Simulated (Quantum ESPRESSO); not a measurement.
# The (110) face of fcc Sr (8-atom slab): surface electronic structure, part 3 of 6

Wanted: the bands by layer, the work function or ionisation potential, and valence spectra of the (110) face of fcc Sr (8-atom slab).

Quantum ESPRESSO 7.5; DFT, PBEsol, plane waves, ultrasoft GBRV pseudopotentials, scalar-relativistic.

So far, work function, upper face (eV): step 5 (planar potential and vacuum level) 2.60. Also gap on the k-mesh (eV): step 2 (the crystal that the slab is cut from) 0.0538.

### 6. Projected DOS and spectra

projwfc.x splits the states by atom and shell, which the spectra need, since each shell has its own cross section.

Contents of projwfc.in:

```
&projwfc
  prefix = 'pes'
  outdir = './tmp'
  filpdos = 'pes'
  ngauss = 0
  degauss = 0.01102
  DeltaE = 0.05
  Emin = -27.92
  Emax = 14.08
/
```

On the command line:

```console
> OMP_NUM_THREADS=1 mpirun -n 4 projwfc.x -in projwfc.in > projwfc.out
```

What it wrote:

```text
[banner, memory and clock lines left out]
Program PROJWFC v.7.5 starts

          URL

     ./tmp/pes.save/

     IMPORTANT: XC functional enforced from input :
     Exchange-correlation= PBESOL
                           (   1   4  10   8   0   0   0)
     Any further DFT definition will be discarded
     Please, verify this is what you really want

     Check: negative core charge=   -0.000001

     negative rho (up, down):  5.179E-01 0.000E+00

     Gaussian broadening (read from input): ngauss,degauss=   0    0.011020

     Calling projwave ....
     one sub-group per band group will be used

     linear algebra parallelized on   4 procs

  Problem Sizes
  natomwfc =          104
  nx       =           52
  nbnd     =           65
  nkstot   =           24
  npwx     =         5375
  nkb      =          144

     Atomic states used for projection
     (read from pseudopotential files):

     state #   1: atom   1 (Sr ), wfc  1 (l=0 m= 1)
     state #   2: atom   1 (Sr ), wfc  2 (l=1 m= 1)
     state #   3: atom   1 (Sr ), wfc  2 (l=1 m= 2)
     state #   4: atom   1 (Sr ), wfc  2 (l=1 m= 3)
     state #   5: atom   1 (Sr ), wfc  3 (l=2 m= 1)
     state #   6: atom   1 (Sr ), wfc  3 (l=2 m= 2)
     state #   7: atom   1 (Sr ), wfc  3 (l=2 m= 3)
     state #   8: atom   1 (Sr ), wfc  3 (l=2 m= 4)
     state #   9: atom   1 (Sr ), wfc  3 (l=2 m= 5)
     state #  10: atom   1 (Sr ), wfc  4 (l=0 m= 1)
     state #  11: atom   1 (Sr ), wfc  5 (l=1 m= 1)
     state #  12: atom   1 (Sr ), wfc  5 (l=1 m= 2)
     state #  13: atom   1 (Sr ), wfc  5 (l=1 m= 3)
     state #  14: atom   2 (Sr ), wfc  1 (l=0 m= 1)
     state #  15: atom   2 (Sr ), wfc  2 (l=1 m= 1)
     state #  16: atom   2 (Sr ), wfc  2 (l=1 m= 2)
[...]
state #  97: atom   8 (Sr ), wfc  3 (l=2 m= 2)
     state #  98: atom   8 (Sr ), wfc  3 (l=2 m= 3)
     state #  99: atom   8 (Sr ), wfc  3 (l=2 m= 4)
     state # 100: atom   8 (Sr ), wfc  3 (l=2 m= 5)
     state # 101: atom   8 (Sr ), wfc  4 (l=0 m= 1)
     state # 102: atom   8 (Sr ), wfc  5 (l=1 m= 1)
     state # 103: atom   8 (Sr ), wfc  5 (l=1 m= 2)
     state # 104: atom   8 (Sr ), wfc  5 (l=1 m= 3)

 k =   0.0000000000  0.0000000000  0.0000000000
==== e(   1) =   -35.08876 eV ====
     psi = 0.473*[#   1]+0.473*[#  92]+0.011*[#  24]+0.011*[#  89]+0.004*[#  23]
          +0.004*[#  88]+0.004*[#   8]+0.004*[#  99]+0.003*[#  37]+0.003*[#  76]
          +0.001*[#  31]+0.001*[#  70]
    |psi|^2 = 1.000
==== e(   2) =   -35.08875 eV ====
     psi = 0.473*[#   1]+0.473*[#  92]+0.011*[#  24]+0.011*[#  89]+0.004*[#  23]
          +0.004*[#  88]+0.004*[#   8]+0.004*[#  99]+0.003*[#  37]+0.003*[#  76]
          +0.001*[#  31]+0.001*[#  70]
    |psi|^2 = 1.000
==== e(   3) =   -34.51174 eV ====
     psi = 0.458*[#  40]+0.458*[#  53]+0.017*[#  37]+0.017*[#  76]+0.008*[#  50]
          +0.008*[#  63]+0.005*[#  36]+0.005*[#  75]+0.003*[#  24]+0.003*[#  89]
          +0.002*[#  27]+0.002*[#  66]+0.002*[#  44]+0.002*[#  57]+0.001*[#  23]
          +0.001*[#  88]
    |psi|^2 = 1.000
==== e(   4) =   -34.50326 eV ====
     psi = 0.465*[#  40]+0.465*[#  53]+0.010*[#  50]+0.010*[#  63]+0.009*[#  49]
          +0.009*[#  62]+0.007*[#  47]+0.007*[#  60]+0.002*[#  37]+0.002*[#  76]
          +0.002*[#  24]+0.002*[#  31]+0.002*[#  70]+0.002*[#  89]
    |psi|^2 = 1.000
==== e(   5) =   -34.45906 eV ====
     psi = 0.445*[#  14]+0.445*[#  79]+0.017*[#  27]+0.017*[#  66]+0.010*[#  37]
          +0.010*[#  76]+0.008*[#  11]+0.008*[# 102]+0.006*[#  50]+0.006*[#  63]
          +0.005*[#  10]+0.005*[# 101]+0.003*[#  21]+0.003*[#  86]+0.002*[#  36]
          +0.002*[#  75]+0.001*[#   8]+0.001*[#  23]+0.001*[#  99]
    |psi|^2 = 1.000
==== e(   6) =   -34.45906 eV ====
     psi = 0.447*[#  14]+0.447*[#  79]+0.017*[#  27]+0.017*[#  66]+0.008*[#  37]
          +0.008*[#  76]+0.008*[#  11]+0.008*[# 102]+0.005*[#  10]+0.005*[# 101]
          +0.003*[#  21]+0.003*[#  86]+0.003*[#  50]+0.003*[#  63]+0.002*[#  36]
          +0.002*[#  49]+0.002*[#  62]+0.002*[#  75]+0.001*[#   8]+0.001*[#  44]
          +0.001*[#  57]+0.001*[#  99]
    |psi|^2 = 1.000
==== e(   7) =   -34.43377 eV ====
     psi = 0.440*[#  27]+0.440*[#  66]+0.019*[#  14]+0.019*[#  79]+0.013*[#  50]
          +0.013*[#  63]+0.006*[#  24]+0.006*[#  89]+0.004*[#  36]+0.004*[#  75]
          +0.004*[#  34]+0.004*[#  73]+0.004*[#  23]+0.004*[#  88]+0.002*[#  44]
          +0.002*[#  57]+0.002*[#  21]+0.002*[#  86]+0.001*[#   5]+0.001*[#  96]
          +0.001*[#  40]+0.001*[#  53]
    |psi|^2 = 1.000
==== e(   8) =   -34.43361 eV ====
     psi = 0.450*[#  27]+0.450*[#  66]+0.018*[#  14]+0.018*[#  79]+0.007*[#  24]
          +0.007*[#  89]+0.004*[#  34]+0.004*[#  73]+0.004*[#  23]+0.004*[#  88]
          +0.004*[#  49]+0.004*[#  62]+0.003*[#  36]+0.003*[#  75]+0.002*[#  50]
          +0.002*[#  63]+0.002*[#  21]+0.002*[#  40]+0.002*[#  53]+0.002*[#  86]
          +0.001*[#   5]+0.001*[#  96]+0.001*[#  47]+0.001*[#  60]
    |psi|^2 = 1.000
==== e(   9) =   -17.10640 eV ====
     psi = 0.492*[#   2]+0.492*[#  93]+0.002*[#  18]+0.002*[#  28]+0.002*[#  37]
          +0.002*[#  67]+0.002*[#  76]+0.002*[#  83]
    |psi|^2 = 1.000
==== e(  10) =   -17.10639 eV ====
     psi = 0.492*[#   2]+0.492*[#  93]+0.002*[#  18]+0.002*[#  28]+0.002*[#  37]
          +0.002*[#  67]+0.002*[#  76]+0.002*[#  83]
    |psi|^2 = 1.000
==== e(  11) =   -17.06859 eV ====
     psi = 0.490*[#   3]+0.490*[#  94]+0.003*[#  25]+0.003*[#  90]+0.003*[#  16]
          +0.003*[#  81]+0.003*[#  19]+0.003*[#  84]
    |psi|^2 = 1.000
==== e(  12) =   -17.06858 eV ====
     psi = 0.490*[#   3]+0.490*[#  94]+0.003*[#  25]+0.003*[#  90]+0.003*[#  16]
          +0.003*[#  81]+0.003*[#  19]+0.003*[#  84]
    |psi|^2 = 1.000
==== e(  13) =   -16.98742 eV ====
     psi = 0.486*[#   4]+0.486*[#  95]+0.013*[#  13]+0.013*[# 104]
    |psi|^2 = 1.000
==== e(  14) =   -16.98741 eV ====
     psi = 0.486*[#   4]+0.486*[#  95]+0.013*[#  13]+0.013*[# 104]
    |psi|^2 = 1.000
==== e(  15) =   -16.56487 eV ====
     psi = 0.410*[#  42]+0.410*[#  55]+0.064*[#  29]+0.064*[#  68]+0.014*[#  16]
[...]
+0.002*[#  32]+0.002*[#  71]
    |psi|^2 = 1.000
==== e(  16) =   -16.54079 eV ====
     psi = 0.359*[#  41]+0.359*[#  54]+0.121*[#  15]+0.121*[#  80]+0.008*[#  28]
[...]
|psi|^2 = 1.000
[...]
psi = 0.314*[#  41]+0.314*[#  54]+0.147*[#  15]+0.147*[#  80]+0.029*[#  28]
[...]
psi = 0.202*[#  29]+0.202*[#  68]+0.154*[#  42]+0.154*[#  55]+0.131*[#  16]
[...]
+0.001*[#   6]+0.001*[#  94]+0.001*[#  97]
[...]
+0.002*[#  97]
[...]
+0.011*[#  65]+0.003*[#  17]+0.003*[#  82]
[...]
+0.001*[#  97]
[...]
+0.001*[# 101]+0.001*[# 102]+0.001*[#  18]+0.001*[#  83]
[...]
+0.001*[#  76]+0.001*[#  11]+0.001*[# 102]
[...]
+0.001*[#  52]+0.001*[#  65]
[...]
+0.002*[#  52]+0.002*[#  65]
[...]
+0.001*[#  51]+0.001*[#  64]+0.001*[#  19]+0.001*[#  84]
[...]
+0.002*[#  51]+0.002*[#  64]
[...]
+0.003*[#   1]+0.003*[#  92]+0.001*[#  31]+0.001*[#  70]
[...]
+0.003*[#  67]
[...]
+0.002*[#  83]
[...]
+0.001*[#  28]+0.001*[#  67]
[...]
+0.001*[#  89]
[...]
+0.002*[#  93]+0.001*[#  41]+0.001*[#  54]
[...]
+0.001*[#  44]+0.001*[#  57]+0.001*[#   1]+0.001*[#  92]
[...]
+0.001*[#   2]+0.001*[#  93]
[...]
+0.003*[#  50]+0.003*[#  63]+0.002*[#  28]+0.002*[#  67]
[...]
+0.002*[#  49]+0.002*[#  62]+0.002*[#  31]+0.002*[#  70]
[...]
+0.001*[#   3]+0.001*[#  29]+0.001*[#  68]+0.001*[#  94]
[...]
+0.001*[#  58]+0.001*[#  81]
[...]
+0.001*[#  76]
[...]
+0.006*[#  25]+0.006*[#  90]+0.001*[#   3]+0.001*[#  94]
[...]
+0.001*[#  75]
[...]
+0.001*[#   3]+0.001*[#  94]+0.001*[#  38]+0.001*[#  77]
[...]
+0.024*[#  25]+0.024*[#  90]+0.003*[#  38]+0.003*[#  77]
[...]
+0.004*[#  38]+0.004*[#  77]
[...]
+0.134*[#  61]+0.084*[#   9]+0.084*[# 100]
[...]
+0.001*[#  10]+0.001*[# 101]
[...]
+0.020*[#  25]+0.020*[#  90]+0.003*[#  38]+0.003*[#  77]
[...]
+0.116*[#  74]+0.015*[#  48]+0.015*[#  61]
[...]
+0.002*[#  18]+0.002*[#  83]
[...]
+0.074*[#  59]+0.034*[#  20]+0.034*[#  85]
[...]
+0.036*[#  59]+0.001*[#  26]+0.001*[#  91]
[...]
+0.072*[#  87]+0.014*[#  35]+0.014*[#  74]
[...]
k =   0.0000000000  0.1414213125  0.0000000000
[...]
+0.001*[#  70]+0.001*[#  10]+0.001*[# 101]
[...]
+0.001*[#  70]+0.001*[#  10]+0.001*[# 101]
[...]
+0.001*[#  78]
[...]
+0.001*[#  13]+0.001*[# 104]+0.001*[#  36]+0.001*[#  75]
[...]
+0.001*[# 104]+0.001*[#  44]+0.001*[#  57]
[...]
+0.001*[#   5]+0.001*[#  96]+0.001*[#  21]+0.001*[#  86]
[...]
psi = 0.488*[#   4]+0.488*[#  95]+0.009*[#  13]+0.009*[# 104]
[...]
psi = 0.488*[#   4]+0.488*[#  95]+0.009*[#  13]+0.009*[# 104]
[...]
+0.001*[#  65]
[...]
+0.002*[#  60]
[...]
+0.001*[#  97]
[...]
+0.002*[#  82]
[...]
+0.001*[#  10]+0.001*[# 101]
[...]
+0.002*[#  65]
[...]
+0.002*[#  51]+0.002*[#  64]
[...]
+0.001*[#  85]
[...]
+0.001*[#  86]
[...]
k =   0.0000000000  0.2828426250  0.0000000000
[...]
+0.001*[#  78]+0.001*[#  34]+0.001*[#  73]
[...]
k =   0.0000000000  0.4242639376  0.0000000000
[...]
+0.001*[#  70]+0.001*[#  18]+0.001*[#  83]
[...]
+0.002*[#  72]+0.002*[#  98]+0.001*[#  44]+0.001*[#  57]
[...]
+0.002*[#   5]+0.002*[#  96]+0.001*[#  40]+0.001*[#  53]
[...]
+0.001*[#  91]+0.001*[#  37]+0.001*[#  76]
[...]
+0.001*[#  91]+0.001*[#  37]+0.001*[#  76]
[...]
+0.001*[#  78]+0.001*[#  37]+0.001*[#  76]
[...]
+0.001*[#  32]+0.001*[#  71]+0.001*[#  38]+0.001*[#  77]
[...]
+0.001*[#  75]
[...]
+0.001*[#  83]+0.001*[#  89]
[...]
+0.002*[#  89]
[...]
+0.001*[#  65]
[...]
+0.001*[#  90]+0.001*[# 103]
[...]
+0.001*[#  88]
[...]
+0.002*[#  52]+0.002*[#  65]+0.002*[#  26]+0.002*[#  91]
[...]
+0.001*[#  51]+0.001*[#  64]
[...]
+0.002*[#  56]+0.002*[#  26]+0.002*[#  91]
[...]
+0.001*[#  31]+0.001*[#  70]+0.001*[#  92]+0.001*[#   8]
[...]
+0.007*[#  52]+0.007*[#  65]+0
[... cut ...]
[#  55]+0.002*[#  75]+0.002*[#  28]
[...]
+0.001*[#  38]+0.001*[#  77]
[...]
+0.001*[#  54]+0.001*[#  73]+0.001*[#  29]+0.001*[#  68]
[...]
+0.001*[#  54]+0.001*[#  73]+0.001*[#  29]+0.001*[#  68]
[...]
+0.001*[#  16]+0.001*[#  47]+0.001*[#  60]
[...]
+0.001*[#  16]+0.001*[#  47]+0.001*[#  60]
[...]
+0.001*[#  85]
[...]
+0.001*[#  85]
[...]
|psi|^2 = 0.994
==== e(  51) =     3.15209 eV ====
     psi = 0.121*[#  46]+0.121*[#  59]+0.067*[#  35]+0.067*[#  74]+0.060*[#  20]
[...]
+0.001*[# 101]
    |psi|^2 = 0.993
==== e(  52) =     3.15209 eV ====
     psi = 0.121*[#  46]+0.121*[#  59]+0.067*[#  35]+0.067*[#  74]+0.060*[#  20]
[...]
+0.001*[# 101]
    |psi|^2 = 0.993
==== e(  53) =     3.45753 eV ====
     psi = 0.135*[#  20]+0.135*[#  85]+0.087*[#   9]+0.087*[# 100]+0.040*[#   7]
[...]
+0.001*[#  45]+0.001*[#  58]
    |psi|^2 = 0.990
==== e(  54) =     3.45753 eV ====
     psi = 0.135*[#  20]+0.135*[#  85]+0.087*[#   9]+0.087*[# 100]+0.040*[#   7]
[...]
+0.001*[#  45]+0.001*[#  58]
    |psi|^2 = 0.990
==== e(  55) =     3.72210 eV ====
     psi = 0.077*[#   6]+0.077*[#  97]+0.050*[#  33]+0.050*[#  72]+0.047*[#   5]
[...]
+0.001*[#  32]+0.001*[#  71]
    |psi|^2 = 0.988
==== e(  56) =     3.72210 eV ====
     psi = 0.077*[#   6]+0.077*[#  97]+0.050*[#  33]+0.050*[#  72]+0.047*[#   5]
[...]
+0.001*[#  32]+0.001*[#  71]
    |psi|^2 = 0.988
==== e(  57) =     3.97049 eV ====
     psi = 0.187*[#   5]+0.187*[#  96]+0.075*[#  31]+0.075*[#  70]+0.036*[#  44]
[...]
+0.004*[#  19]+0.004*[#  84]+0.004*[# 100]+0.002*[#  12]+0.002*[#  35]
          +0.002*[#  74]+0.002*[# 103]+0.002*[#  36]+0.002*[#  75]
    |psi|^2 = 0.988
==== e(  58) =     3.97052 eV ====
     psi = 0.187*[#   5]+0.187*[#  96]+0.075*[#  31]+0.075*[#  70]+0.036*[#  44]
          +0.036*[#  57]+0.035*[#  22]+0.035*[#  87]+0.026*[#   6]+0.026*[#  97]
          +0.026*[#  34]+0.026*[#  73]+0.017*[#  32]+0.017*[#  71]+0.012*[#  11]
          +0.012*[# 102]+0.010*[#  46]+0.010*[#  59]+0.009*[#  48]+0.009*[#  61]
          +0.008*[#  21]+0.008*[#  86]+0.007*[#  20]+0.007*[#  85]+0.007*[#   8]
          +0.007*[#  99]+0.006*[#  18]+0.006*[#  45]+0.006*[#  58]+0.006*[#  83]
          +0.004*[#  47]+0.004*[#  60]+0.004*[#  33]+0.004*[#  72]+0.004*[#  19]
          +0.004*[#  84]+0.004*[#   9]+0.004*[# 100]+0.002*[#  35]+0.002*[#  74]
          +0.002
```

The job ended after 5.2 s (4 MPI ranks of Arm Neoverse V1, shared host; 21 s of CPU time).

Numbers from this step:

| Item | Value |
| --- | --- |
| zero of energy | Fermi level |
| share of occupied states in no projected shell | 6.00e-4 of the occupied states in the window |
| DOS at the Fermi level | 11.80 states/eV/cell |

The DOS has structure finer than the step of the table below, so its rows give means over 1 eV, whole bins alone (the curve runs from -21.2 to 2.22 eV). Peaks (eV: height): total -19.2: 40.8, -18.6: 112, 0.7: 20.7; Sr 4d 0.5: 16.1; Sr 5p -18.5: 1.66, -1.3: 2.58, 0.1: 5.30, 2.0: 1.89; Sr 5s -3.0: 1.38, -2.6: 1.58, -1.7: 1.64, -1.2: 1.70; Sr 4p -19.2: 40.1, -18.6: 109.

Table of DOS by E, zero at the Fermi level; means over each step; values in states/eV/cell:

```csv
E (eV),total,Sr 4d,Sr 5p,Sr 5s,Sr 4p
-20,0.0264,1.4e-4,2.0e-4,4.7e-5,0.0261
-19,34.3,0.257,0.430,0.0730,33.5
-18,13.7,0.0925,0.232,0.0246,13.3
-17,0,0,0,0,0
-16,0,0,0,0,0
-15,0,0,0,0,0
-14,0,0,0,0,0
-13,0,0,0,0,0
-12,0,0,0,0,0
-11,0,0,0,0,0
-10,0,0,0,0,0
-9,0,0,0,0,0
-8,0,0,0,0,0
-7,0,0,0,0,0
-6,0,0,0,0,0
-5,0,0,0,0,0
-4,0.0525,1.2e-4,0.00528,0.0470,0
-3,1.67,0.0539,0.529,1.09,0
-2,3.67,0.563,1.65,1.45,0
-1,6.60,2.90,2.23,1.45,0
0,12.3,8.27,3.38,0.562,0
1,18.4,14.7,3.20,0.256,0
```

Simulated valence spectra by photon energy, shown to 13 eV, since a deeper line would dwarf them at some energies; the 100 % can be that line's tail at the edge; this run's widths, added to any smearing of the DOS itself: Gaussian 0.1 eV, Lorentzian 0.05 eV. The intensity by binding energy, zero at the Fermi level; values in % of the maximum within 13 eV:

```csv
binding energy (eV),21.2 eV,100 eV,150 eV,1486.7 eV,5414.7 eV
-1,0.457,0.565,0.511,0.645,0.680
0,61.3,52.9,59.1,57.9,37.3
1,64.3,90.3,72.0,82.7,99.2
2,12.4,47.9,23.4,36.4,72.9
3,2.18,33.4,12.1,21.9,57.2
4,0.125,0.595,0.310,0.626,1.15
5,0.0641,0.253,0.165,0.415,0.618
6,0.0404,0.191,0.136,0.404,0.569
7,0.0280,0.176,0.131,0.438,0.603
8,0.0206,0.182,0.139,0.500,0.682
9,0.0158,0.201,0.157,0.593,0.805
10,0.0125,0.236,0.186,0.725,0.982
11,0.0101,0.289,0.229,0.917,1.24
12,-,0.372,0.297,1.21,1.63
```

Maxima picked by a test of local sharpness, so broad peaks and shoulders can be missing; peaks within 0.45 eV of a curve's cut are left out. Valence peaks, by row:

```csv
photon energy (eV),binding energy (eV),height (% of the maximum within 13 eV),main shell,its share (%)
21.2,0.3503,100,Sr 4d,97.41
21.2,0.1003,96.77,Sr 4d,97.18
100,19.15,2115,Sr 4p,99.71
100,18.55,3516,Sr 4p,99.47
100,2.95,34.17,Sr 5s,93.03
100,2.55,43.78,Sr 5s,87.88
100,2.15,48.86,Sr 5s,80.56
100,1.65,62.65,Sr 5s,68.82
100,0.8503,93.95,Sr 4d,49.73
100,0.4003,100,Sr 4d,65.36
150,19.15,1545,Sr 4p,99.66
150,18.55,2935,Sr 4p,99.4
150,2.95,12.46,Sr 5s,83.79
150,2.55,17.45,Sr 5s,71.49
150,0.8003,80.5,Sr 4d,80.01
150,0.3503,100,Sr 4d,87.96
150,0.1503,94.23,Sr 4d,90.71
1487,19.15,5065,Sr 4p,99.88
1487,18.55,13300,Sr 4p,99.83
1487,2.95,22.58,Sr 5s,81.39
1487,2.55,30.01,Sr 5s,71.13
1487,1.65,50.01,Sr 5s,45.69
1487,0.8003,88.89,Sr 4d,63.65
1487,0.4003,100,Sr 4d,74.76
1487,0.1503,91.74,Sr 4d,79.03
5415,19.15,6673,Sr 4p,99.91
5415,18.55,18085,Sr 4p,99.87
5415,2.95,58.63,Sr 5s,91.89
5415,2.55,71.25,Sr 5s,87.59
5415,2.15,76,Sr 5s,82.81
5415,1.7,86.87,Sr 5s,77.44
5415,1.15,100,Sr 5s,69.84
5415,0.9503,99.27,Sr 5s,66.94
5415,0.4003,81.81,Sr 5s,53.36
```

Window up to 2.2 eV. Shell moments, by row:

```csv
element,shell,occupied states an atom,centre of occupied part (eV),rms width of occupied part (eV),centre up to the window's top (eV),rms width up to the window's top (eV)
Sr,5s,0.5661,-2.138,2.617,-1.686,2.704
Sr,4p,5.859,-18.69,0.2879,-18.69,0.2879
Sr,5p,0.7769,-3.147,5.404,-1.131,4.304
Sr,4d,0.8036,-1.704,4.109,0.6094,2.136
```

Table of broadened DOS, unweighted empty DOS by E, zero at the Fermi level; read off at these points:

E (eV), broadened DOS, unweighted empty DOS (states/eV/cell) and a bar:
```
    -0.93        0.0 
    -0.83        0.0 
    -0.73        0.0 
    -0.53        0.1 
    -0.43        0.3 #
    -0.33        0.9 #
    -0.23        2.1 ###
    -0.13        4.0 ######
    -0.03        6.6 ##########
     0.07        9.7 ###############
     0.17       12.7 ###################
     0.27       15.3 #######################
     0.37       17.3 ##########################
     0.47       18.7 ############################
     0.57       19.5 #############################
     0.77       19.8 ##############################
     0.87       19.6 ##############################
     0.97       19.0 #############################
     1.07       18.2 ############################
     1.17       17.2 ##########################
     1.37       14.8 ######################
     1.47       13.7 #####################
     1.57       12.7 ###################
```

Recipe: projected DOS times atomic cross section and asymmetry factor (linear light, 0° from the polarisation), occupied states only, Fermi edge at 300 K, a Lorentzian width of 0.05 eV growing by 0 eV per eV of binding energy, and a resolution of 0.1 eV. Each atom is damped by exp[−depth/(λ cos θ)], θ = 0° from the normal, λ from the universal curve. Curves are cut 10 eV under the photon energy, above any shell that the free atom's threshold puts out of reach, or at the lower edge of the window: 11.2 eV at 21.2 eV, 21.2 eV at 100 eV, 21.2 eV at 150 eV, 21.2 eV at 1486.7 eV and 21.2 eV at 5414.7 eV. Matrix elements of the solid and inelastic losses aren't modelled, nor non-dipole terms, which matter above 3 keV.

Share of each shell in the spectrum's area (%), by photon energy:

```csv
shell,21.2 eV,100 eV,150 eV,1486.7 eV,5414.7 eV
Sr 5s,1.4,5.4,2.2,1.0,2.1
Sr 4p,0.0,90.0,90.7,97.1,97.1
Sr 5p,4.7,0.8,0.6,0.5,0.5
Sr 4d,93.8,3.9,6.6,1.5,0.4
```

At the Fermi level the DOS is 11.80 states/eV a cell, and on the broadened curves Sr 4d holds 59 % of the total there.

[end of part 3 of 6]

[Logs are printed without paths, hosts, clocks, repeated set-up lines and the standing remarks that a program may print on its own settings, such as how far it seeks lower states.]

[Hosts, paths, dates, database ids (printed as entryN), source tags and the programs' standing remarks are cut or masked in the printed files.]

[Maps of the electrostatic potential energy from the unnamed code leave out the sawtooth potential of an applied field or a dipole correction, so their vacuum need not be flat; work functions include it.]
